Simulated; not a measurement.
**The vacancy V_O in MgO (Fm-3m) at charge +2**

Aim: the structure, spin and electronic states of V_O in MgO (Fm-3m) with charge +2. The model is a cell of 216 host atoms with 1 O taken out.

Program: an electronic-structure code. Level of theory: plane-wave PAW DFT, PBEsol and PBE0; relaxation and single points of a defect supercell at fixed charge in a uniform background. Results are calculated unless marked as measured.

## Step 1: The starting structure

The cell holds 215 atoms: 108 Mg and 107 O. Its edges and angles: a = 12.606 Å, b = 12.606 Å, c = 12.606 Å, α = 90.0°, β = 90.0°, γ = 90.0°. It derives from MgO (space group Fm-3m). Nearest the centre at fractional (0.500, 0.500, 0.500): Mg107 at 2.10 Å, Mg108 at 2.10 Å, Mg106 at 2.10 Å, Mg115 at 2.10 Å, Mg177 at 2.10 Å, Mg130 at 2.10 Å, O110 at 2.97 Å, O111 at 2.97 Å. The cell carries charge +2.

Screening for the image-charge correction: ε∞ = 3.23, ε0 = 10.09, computed on the host (DFPT, PBEsol).

The cell's shortest repeat is 12.6 Å.

## Step 2: Geometry, PBEsol

Random displacements of about 0.05 Å break the site symmetry at the start, so that the relaxation can reach a distorted minimum if there is one. Forces are taken at one point at (¼, ¼, ¼). The cell holds 2 electrons fewer than the neutral one, with a uniform background that keeps it neutral on the whole.

qp2.relax/input.yaml reads:

```yaml
crystal:
  lattice:
    - [4.20184348, 0.0, 0.0]
    - [0.0, 4.20184348, 0.0]
    - [0.0, 0.0, 4.20184348]
  atoms:
    - { symbol: Mg, position: [0.0, 0.0, 0.0] }
    - { symbol: Mg, position: [0.0, 0.5, 0.5] }
    - { symbol: Mg, position: [0.5, 0.0, 0.5] }
    - { symbol: Mg, position: [0.5, 0.5, 0.0] }
    - { symbol: O, position: [0.0, 0.0, 0.5] }
    - { symbol: O, position: [0.0, 0.5, 0.0] }
    - { symbol: O, position: [0.5, 0.0, 0.0] }
    - { symbol: O, position: [0.5, 0.5, 0.5] }
  supercell: [3, 3, 3]
  defects: [{ vacancy: 111 }]
total_charge: 2
basis:
  ecutwfc: 420
  xc_grid: 2
hamiltonian:
  xc: pbesol
kpoints:
  mp_grid: { grid: [1, 1, 1], shift: [0.25, 0.25, 0.25] }
scf:
  occupations: { method: fixed }
  max_iter: 100
output:
  forces: true
  charged_corrections:
    epsilon: 3.23
    static_epsilon: 10.09
    defect_position: [0.5, 0.5, 0.5]
relax:
  f_tol: 0.02
  max_steps: 60
  random_displacement: { amplitude: 0.05, seed: 13 }
checkpoint:
  write: "../qp2.relax.run"
  compress: false
  write_wavefunctions: true
  write_every: 100000
```

Started as:

```bash
$ dft run input.yaml --threads 10 --pin off --max-ram 65945MiB --backend cuda --events-out ev --progress --plain --runs-dir out
```

Numbers of over 12 decimals in the logs are rounded to 6 here.

The log of the run:

```text
[... repeated set-up lines and file paths are left out, and long positions are rounded to six places ...]
Engine: dft, x86_64-unknown-linux-gnu
Pseudopotentials: kind: paw
Pseudopotential: Mg, paw, valence charge 10, recommended cutoff 420 eV (normal), Mg.paw
Pseudopotential: O, paw, valence charge 6, recommended cutoff 420 eV (normal), O.paw
Functional definition: PBEsol
  exchange = pbesol_x
  correlation = pbesol_c
device memory: the entry about to start is reckoned to put 10.4 GiB on a device that reports 78.6 GiB free
GPU FFT provider: cuFFT
GPU libraries: cuBLAS 13.8.2, cuFFT 12.4.0, cuSOLVER 12.3.4
Crystal: 215 atoms, lattice volume = 2003.011 Å³
Basis set: ecut = 420 eV, 39127 PW (Γ), exchange–correlation on 180×180×180 points (8 copies of the dense FFT grid, shifted against one another)
Bands: 1075, of which v1, the nominal top of the filled ones, is band 860 counted from 1 (859 counted from 0)
Symmetry: 1 space group operations
k-points: 1
Non-local potential: Mg, projectors of the file, l = 0: 3, l = 1: 2, l = 2: 1
Non-local potential: O, projectors of the file, l = 0: 2, l = 1: 2, l = 2: 1
PAW form: soft (Blöchl's): semilocal exchange-correlation on the pseudo side does not see the compensation charge
PAW frozen core: Mg, regenerated for the run's functional, and the local potential with it (the file was generated under x = pbe(κ = 0.804, μ = 0.219515), c = pbe(β = 0.066725))
PAW frozen core: O, regenerated for the run's functional, and the local potential with it (the file was generated under x = pbe(κ = 0.804, μ = 0.219515), c = pbe(β = 0.066725))
PAW one-centre angular grid: Mg, 110 points (default); XC on 64 Gauss nodes
PAW one-centre angular grid: O, 110 points (default); XC on 64 Gauss nodes
Initial density: superposition of atomic densities (neutral atoms scaled as one to the charged cell's electrons: chi_scale 0, normalization atom), corrected by the library's trained network
Initial wavefunctions: pseudopotential atomic-orbital guess
GPU buffer pool allocated for 729000 grid points (all kernels)
GPU transforms: local potential and band sums: pruned to the plane-wave sphere, on 90×90×90
Functional: x = pbesol(κ = 0.804, μ = 0.123457), c = pbesol(β = 0.046)
SCF iter   1: F=—  HF=-266847.700613 eV  |F-HF|=—  |Δ(HF+E_count)|=         —  Δρ=1.46e-2  dr2=9.76e0  ethr=1.77e-3  ⟨swp⟩=4.0  Hψ=3156  notcnv=0  defer=213
preconditioner: auto → Resta (q_TF=auto, 2.660 Å⁻¹)  ε∞=3.4  [insulator: Δε(μ)=2.290 eV  Ē_g=15.779 eV  n_scr=618 (ndim 8)  ℏωp=24.3 eV  f_vac=0.000  ε∞_Penn≈3.4]
SCF iter   2: F=—  HF=-266845.172816 eV  |F-HF|=—  |Δ(HF+E_count)|=    2.53e0  Δρ=4.77e-3  dr2=2.03e0  ethr=5.67e-4  ⟨swp⟩=3.0  Hψ=1474  notcnv=0  defer=213
SCF iter   3: F=—  HF=-266844.654919 eV  |F-HF|=—  |Δ(HF+E_count)|=   5.18e-1  Δρ=2.67e-3  dr2=1.58e-1  ethr=1.18e-4  ⟨swp⟩=4.0  Hψ=1625  notcnv=0  defer=213
SCF iter   4: F=—  HF=-266844.606115 eV  |F-HF|=—  |Δ(HF+E_count)|=   4.88e-2  Δρ=1.03e-3  dr2=2.41e-2  ethr=9.21e-6  ⟨swp⟩=3.0  Hψ=1473  notcnv=0  defer=213
SCF iter   5: F=—  HF=-266844.607633 eV  |F-HF|=—  |Δ(HF+E_count)|=   1.52e-3  Δρ=6.03e-4  dr2=1.45e-2  ethr=1.40e-6  ⟨swp⟩=2.0  Hψ=1295  notcnv=0  defer=213
SCF iter   6: F=—  HF=-266844.610469 eV  |F-HF|=—  |Δ(HF+E_count)|=   2.84e-3  Δρ=1.26e-4  dr2=3.61e-4  ethr=8.44e-7  ⟨swp⟩=2.0  Hψ=1295  notcnv=0  defer=213
SCF iter   7: F=—  HF=-266844.590775 eV  |F-HF|=—  |Δ(HF+E_count)|=   1.97e-2  Δρ=5.99e-5  dr2=2.16e-4  ethr=2.10e-8  ⟨swp⟩=2.0  Hψ=1935  notcnv=0  defer=213
SCF iter   8: F=—  HF=-266844.590749 eV  |F-HF|=—  |Δ(HF+E_count)|=   2.66e-5  Δρ=2.75e-5  dr2=1.44e-5  ethr=1.25e-8  ⟨swp⟩=2.0  Hψ=1185  notcnv=0  defer=213
SCF iter   9: F=-266844.590744 eV  HF=-266844.590746 eV  |F-HF|=2.58e-6  |Δ(HF+E_count)|=   2.24e-6  Δρ=9.11e-6  dr2=3.32e-6  ethr=5.81e-10  ⟨swp⟩=3.0  Hψ=2797  notcnv=0
SCF 1 converged in 9 iterations: F = -266844.590744 eV  dr2 = 3.32e-6
  greatest PAW one-centre occupation: 1.000 electrons in one spin orbital (limit 2), on the Mg atom at site 192 (counted from 0), in its partial waves of l = 0
relax step   1: F+E_penalty+E_count = -266844.59074376 eV  Δ(F+E_penalty+E_count) = +0.000e0 eV  max|allowed force component| = 3.007e0 eV/Å  Δτ_max = 0.0000 Å  (9 SCF iters, dr2 threshold 1.00e-5 eV, accepted)
[... the SCF cycles and remarks between the steps are left out from here to the last step ...]
relax step   2: F+E_penalty+E_count = -266848.43472373 eV  Δ(F+E_penalty+E_count) = -3.844e0 eV  max|allowed force component| = 1.046e0 eV/Å  Δτ_max = 0.1674 Å  (6 SCF iters, dr2 threshold 1.00e-4 eV, accepted)
relax step   3: F+E_penalty+E_count = -266849.74139293 eV  Δ(F+E_penalty+E_count) = -1.307e0 eV  max|allowed force component| = 5.148e-1 eV/Å  Δτ_max = 0.0963 Å  (6 SCF iters, dr2 threshold 6.84e-5 eV, accepted)
relax step   4: F+E_penalty+E_count = -266849.92752443 eV  Δ(F+E_penalty+E_count) = -1.861e-1 eV  max|allowed force component| = 5.468e-2 eV/Å  Δτ_max = 0.0290 Å  (5 SCF iters, dr2 threshold 3.20e-5 eV, accepted)
SCF iter   1: F=—  HF=-266849.950587 eV  |F-HF|=—  |Δ(HF+E_count)|=         —  Δρ=2.41e-4  dr2=7.60e-4  ethr=3.86e-7  ⟨swp⟩=5.0  Hψ=2219  notcnv=0  defer=213
SCF iter   2: F=—  HF=-266849.950536 eV  |F-HF|=—  |Δ(HF+E_count)|=   5.07e-5  Δρ=1.25e-4  dr2=1.98e-4  ethr=4.42e-8  ⟨swp⟩=2.0  Hψ=1165  notcnv=0  defer=213
SCF iter   3: F=—  HF=-266849.957423 eV  |F-HF|=—  |Δ(HF+E_count)|=   6.89e-3  Δρ=4.20e-5  dr2=2.66e-5  ethr=1.15e-8  ⟨swp⟩=2.0  Hψ=1728  notcnv=0  defer=207
SCF iter   4: F=—  HF=-266849.928362 eV  |F-HF|=—  |Δ(HF+E_count)|=   2.91e-2  Δρ=1.63e-5  dr2=1.92e-6  ethr=1.55e-9  ⟨swp⟩=2.0  Hψ=1728  notcnv=0  defer=207
SCF iter   5: F=—  HF=-266849.928364 eV  |F-HF|=—  |Δ(HF+E_count)|=   1.74e-6  Δρ=4.72e-6  dr2=3.21e-7  ethr=1.11e-10  ⟨swp⟩=2.0  Hψ=1722  notcnv=0  defer=207
SCF iter   6: F=-266849.928364 eV  HF=-266849.928364 eV  |F-HF|=4.64e-8  |Δ(HF+E_count)|=  2.91e-10  Δρ=2.25e-6  dr2=7.26e-8  ethr=5.81e-12  ⟨swp⟩=4.0  Hψ=2809  notcnv=0
SCF 5 converged in 6 iterations: F = -266849.928364 eV  dr2 = 7.26e-8
relax step   5: F+E_penalty+E_count = -266849.92836384 eV  Δ(F+E_penalty+E_count) = -8.394e-4 eV  max|allowed force component| = 1.118e-2 eV/Å  Δτ_max = 0.0041 Å  (6 SCF iters, accepted)
NSCF: frozen V_eff on 1 k-points
the band table was solved once a step of the walk had ended and its energy, with any forces and stress, was formed, with the checks that follow a solve (4602 applications of the Hamiltonian). They found nothing against the state; [...]
SCF converged after 6 iterations
Free energy (F): -266849.928364 eV
Harris-Foulkes:  -266849.928364 eV  (|F-HF|=4.64e-8)
Internal energy: -266849.928364 eV  (E = F + TS)
E sigma→0 (E₀):  -266849.928364 eV
Fermi energy:    8.038522 eV
--- Per-component energies (eV) ---
  E_band       = -31438.537088
  E_kinetic    = 27359.266549
  E_local      = -173296.388668  (includes V_loc(G=0)·N_el)
  E_nonlocal   = 15475.401050
  E_hartree    = 59974.849557
  E_xc         = -11138.541207
  E_vxc        = -14352.525495  (∫ρ·V_xc dr)
  E_paw        = -46617.881760  (= ΣΔE_a)
  E_vpaw       = -6574.222453  (= ΣTr[D̂ρ^β])
  E_aug_tail   = 0.268255  (compensation charges beyond the density's cutoff)
  E_ewald      = -138617.035070
  E_core_change = 10.132931  (= ΣΔE_core)
  E_smearing   = -0.000000  (= −TS)
  E_closure    = 0.000000  (closes the sum)
  E_deformation_potential = 36.873942  (in the stress; not in F)
  Σ components = -266849.928364   (vs F -266849.928364, Δ=0.00e0)
--- Forces (eV/Å), atoms counted from 1 ---
  atom   1  Mg     0.00009150    -0.00014349    -0.00000922
  atom   2  Mg    -0.00002457    -0.00070538    -0.00060711
  [... 103 atoms left out ...]
  atom 106  Mg     0.00905686     0.00041660     0.00059287
  atom 107  Mg     0.00028902     0.01023942     0.00000023
  atom 108  Mg     0.00042070    -0.00034562     0.00900972
  atom 109  O      0.00086520     0.00098001     0.00010475
  atom 110  O      0.00086550    -0.00002997     0.00121758
  atom 111  O     -0.00048813     0.00135585     0.00168210
  [... 3 atoms left out ...]
  atom 115  Mg    -0.00007116    -0.00029636    -0.01117803
  [... 14 atoms left out ...]
  atom 130  Mg    -0.00025529    -0.00948217     0.00038102
  [... 3 atoms left out ...]
  atom 134  O     -0.00041549    -0.00105816     0.00118229
  [... 42 atoms left out ...]
  atom 177  Mg    -0.00932916    -0.00061809     0.00015984
  [... 38 atoms left out ...]
  max |Σ_I F_I| component: 1.78e-5 eV/Å
--- Charged-cell corrections in eV (Makov–Payne, q = +2.000 e, ε = 10.090) ---
  F (periodic)     = -266849.928364  (uncorrected; the corrections below are reported, never added to it)
  E_corr1          = +0.642443  (monopole, q²α_M/2εL)
  F Makov-Payne    = -266849.285921  (F + E_corr1; no measured alignment; for a localised charge, not one spread in a band: unchecked)
  no potential alignment in this run, which stands beside a crystal: run the host's input off dft write-host-input, and read the two finished runs by dft place-levels (neither reads a slab, a wire or a sheet, whose cell leaves a vacuum)
--- Band table (eV) ---
  k-point 0: bands = ["-64.2076", "-64.2068", "-64.2066", "-64.2066", [... 1067 left out ...] "20.4781", "20.5231", "20.5434", "20.5447"]
--- Relaxed structure (5 steps of the walk, 5 accepted, 0 SCFs on fresh bases) ---
  F+E_penalty+E_count = -266849.92836384 eV   max|allowed force component| = 1.118e-2 eV/Å
  atoms:
    - { symbol: Mg, position: [1.6752133344675692e-5, -7.760535915961155e-6, 8.247761622946445e-5] }
    - { symbol: Mg, position: [1.638413800463482e-5, 0.166511, 0.166602] }
    [... 103 atoms left out ...]
    - { symbol: Mg, position: [0.318414, 0.499989, 0.500082] }
    - { symbol: Mg, position: [0.500020, 0.318376, 0.500086] }
    - { symbol: Mg, position: [0.500020, 0.499993, 0.318478] }
    - { symbol: O, position: [0.337481, 0.337447, 0.500080] }
    - { symbol: O, position: [0.337480, 0.499986, 0.337541] }
    - { symbol: O, position: [0.500019, 0.337443, 0.337536] }
    [... 3 atoms left out ...]
    - { symbol: Mg, position: [0.500021, 0.499993, 0.681706] }
    [... 14 atoms left out ...]
    - { symbol: Mg, position: [0.500024, 0.681602, 0.500077] }
    [... 3 atoms left out ...]
    - { symbol: O, position: [0.500025, 0.662536, 0.337538] }
    [... 42 atoms left out ...]
    - { symbol: Mg, position: [0.681629, 0.499994, 0.500084] }
    [... 38 atoms left out ...]
```

Run time: 15 s. Hardware: 1 × NVIDIA H100 80GB HBM3 with 10 threads of AMD EPYC 7R13 (Zen 3), shared host; peak memory 3.5 GiB.

The steps of the relaxation:

```
step  energy less that of the first step (eV)  largest force component (eV/Å)
   1                                   0.0000                          3.0072
   2                                  -3.8440                          1.0458
   3                                  -5.1506                          0.5148
   4                                  -5.3368                          0.0547
   5                                  -5.3376                          0.0112
```

The atoms that moved most (Å, from the sites as typed, ahead of the random displacement):

```
 atom      dx      dy      dz  length
Mg115   0.000   0.000   0.189   0.189
Mg107   0.000  -0.188   0.000   0.188
Mg130   0.000   0.188   0.000   0.188
Mg177   0.188   0.000   0.000   0.188
Mg108   0.000   0.000  -0.188   0.188
Mg106  -0.188   0.000   0.000   0.188
 O142   0.000  -0.052  -0.052   0.074
 O180  -0.052   0.052   0.000   0.074
```

The largest force component ends at 0.0112 eV/Å, within the tolerance of 0.02 eV/Å. The energy fell by 5.34 eV, counted from the randomly displaced start.

Neighbours of the ideal centre at the end:

```
 atom  distance (Å)
Mg108         2.288
Mg106         2.289
Mg130         2.289
Mg107         2.289
Mg177         2.290
Mg115         2.291
 O110         2.897
 O134         2.897
 O111         2.897
 O181         2.897
 O132         2.897
 O109         2.898
 O204         2.898
 O180         2.898
 O142         2.898
 O117         2.898
```

## Step 3: Single point

The relaxed structure is kept and the sampling changed to a 2×2×2 shifted mesh. This run also reports how far each state near the gap is spread.

The sampling is now a 2×2×2 shifted mesh.

qp2.semi/input.yaml reads:

```yaml
crystal:
  checkpoint: "../qp2.relax.run"
  host: checkpoint
total_charge: 2
basis:
  ecutwfc: 420
  xc_grid: 2
hamiltonian:
  xc: pbesol
kpoints:
  mp_grid: { grid: [2, 2, 2], shift: [0.5, 0.5, 0.5] }
scf:
  occupations: { method: fixed }
  max_iter: 100
output:
  forces: true
  charged_corrections:
    epsilon: 3.23
    static_epsilon: 10.09
    defect_position: [0.5, 0.5, 0.5]
  eigenvalues: true
  eigenstates: { localisation: true }
  populations: true
checkpoint:
  read: "../qp2.relax.run"
  write: "../qp2.semi.run"
  compress: false
  write_wavefunctions: false
  write_every: 100000
```

The log of the run:

```text
[...]
Warning: at least one further symmetry operation maps every atom of the structure, as the run holds it, onto an atom to within 1.37e-5 (fractional), and is not used: to satisfy it, and what else the atoms miss by up to 2.00e-5, twice [...]
crystal.checkpoint: the structure is that of <dir>, a `relax` run, at its step 5: its result, under pbesol at a charge of 2 e; 215 atoms read, 0 with a starting moment; crystal.structure_sha256 for this input is
[...]
GPU FFT provider: cuFFT
GPU libraries: cuBLAS 13.8.2, cuFFT 12.4.0, cuSOLVER 12.3.4
Crystal: 215 atoms, lattice volume = 2003.011 Å³
Basis set: ecut = 420 eV, 39127 PW (Γ), exchange–correlation on 180×180×180 points (8 copies of the dense FFT grid, shifted against one another)
Bands: 1075, of which v1, the nominal top of the filled ones, is band 860 counted from 1 (859 counted from 0)
Symmetry: 1 space group operations
[...]
k-points: 4 of 8 (time reversal used)
[...]
Stability of the state it starts from, as read at its close in the unpolarized treatment: not read negative (Ritz values of 1 − χ₀K, real part plus size of imaginary part, from 1.1 to 1.4, by its mixing steps under no symmetry)
[...]
GPU buffer pool allocated for 729000 grid points (all kernels)
[...]
iter 1 solved again at ethr=1.83e-8 eV; its pass at ethr=3.10e-3 eV (dr2=3.16e-4 eV) is discarded
[...]
SCF iter   4: F=-266849.928364 eV  HF=-266849.928364 eV  |F-HF|=3.28e-8  |Δ(HF+E_count)|=   1.05e-8  Δρ=1.95e-6  dr2=5.25e-8  ethr=5.81e-12  ⟨swp⟩=13.2  Hψ=28285  notcnv=0
SCF 1 converged in 4 iterations: F = -266849.928364 eV  dr2 = 5.25e-8
[...]
SCF converged after 4 iterations
Free energy (F): -266849.928364 eV
[...]
Internal energy: -266849.928364 eV  (E = F + TS)
E sigma→0 (E₀):  -266849.928364 eV
Fermi energy:    8.038470 eV
[...]
--- Forces (eV/Å), atoms counted from 1 ---
  atom   1  Mg     0.00009245    -0.00014333    -0.00000928
  atom   2  Mg     0.00003766    -0.00070060    -0.00060215
  [... 103 atoms left out ...]
  atom 106  Mg     0.00906495    -0.00002890     0.00012942
  atom 107  Mg    -0.00016054     0.01024770    -0.00044330
  atom 108  Mg    -0.00003552    -0.00080490     0.00901748
  [... 1 atom left out ...]
  atom 110  O      0.00080203     0.00083616     0.00115591
  atom 111  O      0.00037840     0.00129607     0.00162077
  [... 3 atoms left out ...]
  atom 115  Mg     0.00038005     0.00015471    -0.01118571
  [... 14 atoms left out ...]
  atom 130  Mg     0.00019364    -0.00948898     0.00084545
  [... 3 atoms left out ...]
  atom 134  O     -0.00041583    -0.00112254     0.00124666
  [... 42 atoms left out ...]
  atom 177  Mg    -0.00933684    -0.00016258     0.00060317
  [... 3 atoms left out ...]
  atom 181  O     -0.00127241     0.00025392     0.00148847
  [... 34 atoms left out ...]
  max |Σ_I F_I| component: 2.70e-5 eV/Å
--- Charged-cell corrections in eV (Makov–Payne, q = +2.000 e, ε = 3.230 of the electrons, 10.090 with the ions) ---
[...]
E_corr1          = +2.006887  (monopole, q²α_M/2εL)
  F Makov-Payne    = n/a  (the rows are of the electrons' constant alone; dft place-levels tells what screens the charge)
[...]
--- Band table (eV) ---
[...]
[... further k-points left out ...]
--- Löwdin populations: 215 sites ---
  site symbol       q [e]
     0     Mg      8.4708
     1     Mg      8.4709
  [... 103 atoms left out ...]
   105     Mg      8.4893
   106     Mg      8.4893
   107     Mg      8.4893
  [... 1 atom left out ...]
   109      O      7.3578
   110      O      7.3578
  [... 3 atoms left out ...]
   114     Mg      8.4893
  [... 14 atoms left out ...]
   129     Mg      8.4893
  [... 3 atoms left out ...]
   133      O      7.3578
  [... 42 atoms left out ...]
   176     Mg      8.4893
  [... 3 atoms left out ...]
   180      O      7.3578
  [... 34 atoms left out ...]
  spilling = 0.009388 (of n_electrons = 1720.000000)
```

The job ended after 23 s (1 × NVIDIA H100 80GB HBM3 with 10 threads; peak memory 6.3 GiB).

In the SCF lines HF is the Harris–Foulkes energy and dr2 the Hartree energy of the density residual, in eV; the loop may stop once dr2 is under the threshold and the program's other checks hold. Hψ counts applications of the Hamiltonian.

Under PBEsol at a 2×2×2 shifted mesh the largest force component on this structure is 0.01 eV/Å.

States next to the filling edge at the first k-point, on the run's own zero (eigenstates.tsv). The participation number counts the atoms that a state is spread over, of 215; bands count from 0.

```
spin  band  energy (eV)  occupation  participation  largest share on  share
both   854        7.872        2.00           79.1              O149   0.03
both   855        7.886        2.00           83.4                O5   0.03
both   856        7.886        2.00           83.5                O7   0.03
both   857        7.898        2.00           87.2               O13   0.02
both   858        8.039        2.00          102.5                O6   0.02
both   859        8.039        2.00          102.5                O5   0.02
both   860       10.542        0.00           14.7             Mg106   0.10
both   861       13.317        0.00          212.7             Mg106   0.01
both   862       14.052        0.00          134.1             Mg108   0.02
both   863       14.052        0.00          134.1             Mg106   0.02
both   864       14.312        0.00          161.3                O8   0.01
```

Under PBEsol at the first k-point of a 2×2×2 shifted mesh, the highest filled state is spread over 102 of 215 atoms, and the lowest empty one, 2.50 eV above it, is spread over 15 of 215 atoms.

Löwdin populations of the atoms near the centre, and their excess over far atoms of the same element, which can also hold differences between inequivalent host sites (the log counts sites from 0):

```
 atom  distance from the centre (Å)  electrons  excess
Mg108                          2.29      8.489   0.018
Mg106                          2.29      8.489   0.018
Mg130                          2.29      8.489   0.018
Mg107                          2.29      8.489   0.018
Mg177                          2.29      8.489   0.018
Mg115                          2.29      8.489   0.018
 O110                          2.90      7.358  -0.017
 O134                          2.90      7.358  -0.017
```

[end of part 1 of 2]

[Logs are printed without paths, hosts, clocks, repeated set-up lines and the standing remarks that a program may print on its own settings, such as how far it seeks lower states.]

[Hosts, paths, dates, database ids (printed as entryN), source tags and the programs' standing remarks are cut or masked in the printed files.]

[A defect's name tells the site on which it was built; relaxed atoms can leave that site.]

[For some hosts the program warned that the k-mesh of the response run may be too coarse for force constants and the static dielectric constant; such warnings are not shown here.]
